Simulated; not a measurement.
# SrFe2As2: parallel and opposed starts, part 2 of 2

A self-consistent run ends on one state, which hangs on the start. Several orders of SrFe2As2 are therefore started and their energies compared.

Plane-wave spin-polarised DFT; first run at PBE; each input names its own settings.

So far, largest site moment (μB): step 2 (run 1 (ferro ++)) 0.635; step 3 (antiferromagnetic, start moments [0.0, 2.8, -2.8, 0.0, 0.0] μB …) 1.74.

In doubt: couplings from runs with rigid moments are approximate, which bears on exchange couplings and what follows from them.

### 4. Run 3 (antiferro q=(0,0,1/2) +−−+)

Level of this step: PBE; plane-wave spin-polarised DFT, collinear, PAW, self-consistent single point; PAW set soft_1.

Wavevectors q are in fractions of the reciprocal vectors of the first cell as typed.

The cell is doubled to 10 atoms to hold this order.

The input, input.yaml:

```yaml
crystal:
  lattice:
    - [-1.96215, 1.96215, 6.1822]
    - [1.96215, -1.96215, 6.1822]
    - [3.9243, 3.9243, -12.3644]
  atoms:
    - { symbol: Sr, position: [0.0, 0.0, 0.0] }
    - { symbol: Sr, position: [0.0, 0.0, 0.5] }
    - { symbol: Fe, position: [0.25, 0.75, 0.25], spin: 2.8 }
    - { symbol: Fe, position: [0.25, 0.75, 0.75], spin: -2.8 }
    - { symbol: Fe, position: [0.75, 0.25, 0.25], spin: -2.8 }
    - { symbol: Fe, position: [0.75, 0.25, 0.75], spin: 2.8 }
    - { symbol: As, position: [0.36, 0.36, 0.0] }
    - { symbol: As, position: [0.36, 0.36, 0.5] }
    - { symbol: As, position: [0.64, 0.64, 0.0] }
    - { symbol: As, position: [0.64, 0.64, 0.5] }
magnetization:
  spin_polarized: true
kpoints:
  mp_grid: { grid: [12, 12, 6] }
hamiltonian:
  xc: pbe
  pseudopotentials: { kind: paw, paw: { folder: soft_1 } }
scf:
  occupations: { method: fermi_dirac, width: 0.05 }
  lower_state_search: "off"
checkpoint:
  write: ground.run
  compress: false
  write_wavefunctions: false
  write_every: 100000
```

The run is started by

```sh
$ dft run input.yaml --threads 4 --pin off --max-ram 8192MiB --backend cpu --events-out ev --progress --plain --runs-dir out
```

Numbers of over 12 decimals in the logs are rounded to 6 here.

The log of the run:

```text
[...]
Crystal: 10 atoms, lattice volume = 190.413 Å³
Basis set: ecut = 420 eV, 3763 PW (Γ), FFT grids on a1+a2+a3, a2, −a1+a2
Bands: 94, of which v1, the nominal top of the filled ones, is band 72 counted from 1 (71 counted from 0)
Symmetry: 8 space group operations
[...]
k-points: 154 of 864
[...]
Starting moments: Σ|m| = 11.2 μB on 4 of 10 sites
[...]
Free energy (F): -44440.573380 eV
[...]
Internal energy: -44440.550378 eV  (E = F + TS)
E sigma→0 (E₀):  -44440.561879 eV
Entropy (-TS):   -0.023002 eV (-2.300 meV/atom)
Fermi energy:    12.202035 eV
[...]
[key lines of the parts left out:]
SCF converged after 23 iterations
Magnetization: 0.0000 μB (72.0000 up, 72.0000 down)
```

The job ended after 73 s (4 threads of Arm Neoverse V2, shared host; peak memory 2.9 GiB).

Site moment by atom:

```csv
atom,site moment (μB)
Sr1,0.00
Sr2,0.00
Fe3,1.96
Fe4,-1.96
Fe5,-1.96
Fe6,1.96
As7,0.00
As8,0.00
As9,0.00
As10,0.00
```

The run ends antiferromagnetic, with moments up to 1.96 μB, 57.0 meV an atom below the first run in free energy.

### 5. Order 4, typed as antiferro q=(1/2,1/2,1/2) +−−+

A self-consistent run from these starting moments shows which magnetic state they lead to.

The cell is doubled to 10 atoms to hold this order.

This run holds the same structure in another cell (a 6.776 → 13.553 Å, b 6.776 → 12.364 Å, c 13.553 → 3.924 Å, α 146.3 → 90.0°, β 146.3 → 73.2°, γ 48.3 → 24.2°).

input.yaml, the sections that differ from step 4:

```yaml
crystal:
  lattice:
    - [-3.9243, 3.9243, 12.3644]
    - [0.0, 0.0, 12.3644]
    - [0.0, 3.9243, 0.0]
  atoms:
    - { symbol: Sr, position: [0.0, 0.0, 0.0] }
    - { symbol: Sr, position: [0.5, 0.0, 0.0] }
    - { symbol: Fe, position: [0.5, 0.75, 0.5], spin: 2.8 }
    - { symbol: Fe, position: [0.0, 0.75, 0.5], spin: -2.8 }
    - { symbol: Fe, position: [0.0, 0.25, 0.5], spin: -2.8 }
    - { symbol: Fe, position: [0.5, 0.25, 0.5], spin: 2.8 }
    - { symbol: As, position: [0.0, 0.36, 0.0] }
    - { symbol: As, position: [0.5, 0.36, 0.0] }
    - { symbol: As, position: [0.0, 0.64, 0.0] }
    - { symbol: As, position: [0.5, 0.64, 0.0] }
kpoints:
  mp_grid: { grid: [6, 12, 12] }
# magnetization, hamiltonian, scf, checkpoint: as in step 4
```

The log of the run:

```text
[...]
Crystal: 10 atoms, lattice volume = 190.413 Å³
Basis set: ecut = 420 eV, 3769 PW (Γ)
Bands: 94, of which v1, the nominal top of the filled ones, is band 72 counted from 1 (71 counted from 0)
Symmetry: 16 space group operations
[...]
k-points: 100 of 864
[...]
Starting moments: Σ|m| = 11.2 μB on 4 of 10 sites
[...]
Free energy (F): -44440.180212 eV
[...]
Internal energy: -44440.098973 eV  (E = F + TS)
E sigma→0 (E₀):  -44440.139593 eV
Entropy (-TS):   -0.081239 eV (-8.124 meV/atom)
Fermi energy:    12.265422 eV
[...]
[key lines of the parts left out:]
SCF converged after 16 iterations
Magnetization: 0.0000 μB (72.0000 up, 72.0000 down)
```

It took 43 s on 4 threads; peak memory 2.2 GiB; 2.8 min of CPU time.

The run ends antiferromagnetic, with moments up to 1.69 μB, 17.7 meV an atom below the first run in free energy.

### 6. Start 5: antiferro q=(1/2,1/2,1/2) +−+−

This order needs a doubled cell of 10 atoms.

input.yaml: that of step 5 with these lines changed.

```diff
@@ -10,4 +10,4 @@
     - { symbol: Fe, position: [0.0, 0.75, 0.5], spin: -2.8 }
-    - { symbol: Fe, position: [0.0, 0.25, 0.5], spin: -2.8 }
-    - { symbol: Fe, position: [0.5, 0.25, 0.5], spin: 2.8 }
+    - { symbol: Fe, position: [0.0, 0.25, 0.5], spin: 2.8 }
+    - { symbol: Fe, position: [0.5, 0.25, 0.5], spin: -2.8 }
     - { symbol: As, position: [0.0, 0.36, 0.0] }
```

The log of the run:

```text
Engine: dft, aarch64-unknown-linux-gnu
Pseudopotentials: kind: paw
Pseudopotential: Sr, paw, valence charge 10, recommended cutoff 420 eV (normal), soft_1/Sr.paw
Pseudopotential: Fe, paw, valence charge 16, recommended cutoff 420 eV (normal), soft_1/Fe.paw
Pseudopotential: As, paw, valence charge 15, recommended cutoff 420 eV (normal), soft_1/As.paw
Functional definition: PBE
  parameter kappa = 0.804
  parameter beta = 0.066725
  exchange = pbe_x(kappa = kappa, mu = beta*pi^2/3)
  correlation = pbe_c(beta = beta)
[...]
SCF iter  45: F=—  HF=-44440.013820 eV  |F-HF|=—  |Δ(HF+E_count)|=   3.70e-5  Δρ=9.64e-5 (↑9.64e-5 ↓9.64e-5)  dr2=9.39e-6  dr2_m=1.47e-5  M=0.000 μB ∫|m|=3.054 μB  ethr=5.10e-7  ⟨swp⟩=3.9  Hψ=37277  notcnv=0
SCF iter  46: F=—  HF=-44440.013832 eV  |F-HF|=—  |Δ(HF+E_count)|=   1.22e-5  Δρ=1.96e-5 (↑1.96e-5 ↓1.96e-5)  dr2=6.44e-7  dr2_m=4.80e-7  M=0.000 μB ∫|m|=3.036 μB  ethr=6.52e-9  ⟨swp⟩=3.3  Hψ=31630  notcnv=0
SCF iter  47: F=—  HF=-44440.013832 eV  |F-HF|=—  |Δ(HF+E_count)|=   2.45e-8  Δρ=9.66e-6 (↑9.66e-6 ↓9.66e-6)  dr2=2.88e-8  dr2_m=1.59e-7  M=0.000 μB ∫|m|=3.035 μB  ethr=6.94e-11  ⟨swp⟩=2.6  Hψ=29382  notcnv=0
```

It took 7.4 min on 4 threads; peak memory 5 GiB.

Residual by cycle:

cycle, log10 residual and a bar from the least value:
```
        1        1.4 ##############################
        5       -1.0 ######################
        9       -0.8 #######################
       14       -2.5 #################
       18       -3.0 ###############
       22       -3.1 ###############
       26       -3.0 ###############
       30       -3.0 ###############
       34       -3.1 ###############
       39       -2.9 ###############
       43       -2.6 ################
       47       -7.5
```

The run was cut off at its time limit.

After 47 cycles the residual stands at 2.9e-8.

### 7. Run 6 (antiferro q=(0,0,1/2) +−+−)

The cell is doubled to 10 atoms to hold this order.

input.yaml, the sections that differ from step 6:

```yaml
crystal:
  lattice:
    - [-1.96215, 1.96215, 6.1822]
    - [1.96215, -1.96215, 6.1822]
    - [3.9243, 3.9243, -12.3644]
  atoms:
    - { symbol: Sr, position: [0.0, 0.0, 0.0] }
    - { symbol: Sr, position: [0.0, 0.0, 0.5] }
    - { symbol: Fe, position: [0.25, 0.75, 0.25], spin: 2.8 }
    - { symbol: Fe, position: [0.25, 0.75, 0.75], spin: -2.8 }
    - { symbol: Fe, position: [0.75, 0.25, 0.25], spin: 2.8 }
    - { symbol: Fe, position: [0.75, 0.25, 0.75], spin: -2.8 }
    - { symbol: As, position: [0.36, 0.36, 0.0] }
    - { symbol: As, position: [0.36, 0.36, 0.5] }
    - { symbol: As, position: [0.64, 0.64, 0.0] }
    - { symbol: As, position: [0.64, 0.64, 0.5] }
kpoints:
  mp_grid: { grid: [12, 12, 6] }
# magnetization, hamiltonian, scf, checkpoint: as in step 6
```

The log of the run:

```text
[...]
Crystal: 10 atoms, lattice volume = 190.413 Å³
Basis set: ecut = 420 eV, 3763 PW (Γ), FFT grids on a1+a2+a3, a2, −a1+a2
Bands: 94, of which v1, the nominal top of the filled ones, is band 72 counted from 1 (71 counted from 0)
Symmetry: 8 space group operations
[...]
k-points: 154 of 864
[...]
Starting moments: Σ|m| = 11.2 μB on 4 of 10 sites
[...]
Free energy (F): -44440.524589 eV
[...]
Internal energy: -44440.494449 eV  (E = F + TS)
E sigma→0 (E₀):  -44440.509519 eV
Entropy (-TS):   -0.030140 eV (-3.014 meV/atom)
Fermi energy:    12.201664 eV
[...]
[key lines of the parts left out:]
SCF converged after 23 iterations
Magnetization: 0.0000 μB (72.0000 up, 72.0000 down)
```

Run time: 81 s. Hardware: 4 threads; peak memory 2.9 GiB; 5.4 min of CPU time.

The run ends antiferromagnetic, with moments up to 1.94 μB, 52.1 meV an atom below the first run in free energy.

### 8. Ranking

Lowest of the starts tried; no proof of the ground state. Ranking, by row:

```csv
typed order,final state,order kept,energy over the lowest (meV an atom),energy (meV a magnetic atom),largest moment (μB),net moment (μB a cell),atoms
"antiferro q=(0,0,1/2) +--+",antiferromagnetic,yes,0,0,1.964,0,10
"antiferro q=(0,0,1/2) +-+-",antiferromagnetic,yes,4.879,12.2,1.936,0,10
antiferro +-,antiferromagnetic,yes,33.39,83.47,1.744,0,5
"antiferro q=(1/2,1/2,1/2) +--+",antiferromagnetic,yes,39.32,98.29,1.695,0,10
ferro ++,ferromagnetic,yes,56.98,142.5,0.635,1.219,5
```

### 9. Do the couplings give these energies?

Couplings from a run on the lowest state (rigid moments), the nearest shells, then any above a tenth of the largest J:

```csv
pair,distance (Å),mean J (meV),range within the shell (meV)
Fe–Fe,2.77,-11.1,31
Fe–Fe,3.92,-10.9,0
Fe–Fe,5.55,-1.69,2.3
Fe–Fe,6.18,-1.82,0
Fe–Fe,6.20,1.15,2.2
Fe–Fe,6.78,-0.176,0.88
Fe–Fe,7.32,-0.183,0.43
Fe–Fe,7.85,0.133,0
```

With E = −Σ J e·e over ordered pairs, summed pair by pair out to 10.01 Å, the orders cost (meV a magnetic atom):

```csv
typed order,self-consistent,from the couplings
"antiferro q=(0,0,1/2) +--+",0.0,0.0
"antiferro q=(0,0,1/2) +-+-",12.2,145.7
antiferro +-,83.5,119.2
"antiferro q=(1/2,1/2,1/2) +--+",98.3,124.2
ferro ++,142.5,198.3
```

### 10. Outcome

```
lowest state found                : antiferromagnetic (typed antiferro q=(0,0,1/2) +−−+)
largest site moment in that state : 1.96 μB
net moment a cell in that state   : 0 μB
next state                        : antiferromagnetic, 12.2 meV a magnetic atom higher
```

In words: Of the runs that finished, the antiferromagnetic state from the start «antiferro q=(0,0,1/2) +−−+» lies lowest, with moments up to 1.96 μB, 12 meV a magnetic atom below the next, another antiferromagnetic state. The couplings rank the orders otherwise than the self-consistent runs; why was not tested. Not in the ranking, since the run did not finish: «antiferro q=(1/2,1/2,1/2) +−+−».

To bear in mind: Only free energies at a smearing of 0.05 eV are compared; with states at the Fermi level the differences shift at zero width. Only 5 distinct collinear end states were compared; further patterns, canted and longer-period orders are not in the ranking. The cell is a database entry; whether it is the phase that this substance takes at low temperature was not checked, so the results belong to this structure alone. The program's own search for lower states was off in the run that this rests on.

[Logs and program files are shortened in this print: banners, set-up blocks, solver, clock and traceback lines can be left out without a mark of their own.]

[Logs are printed without paths, hosts, clocks, repeated set-up lines and the standing remarks that a program may print on its own settings, such as how far it seeks lower states.]

[Hosts, paths, dates, database ids (printed as entryN), source tags and the programs' standing remarks are cut or masked in the printed files.]

[Where a cell is said to come from a database of computed structures, the database is the Materials Project.]
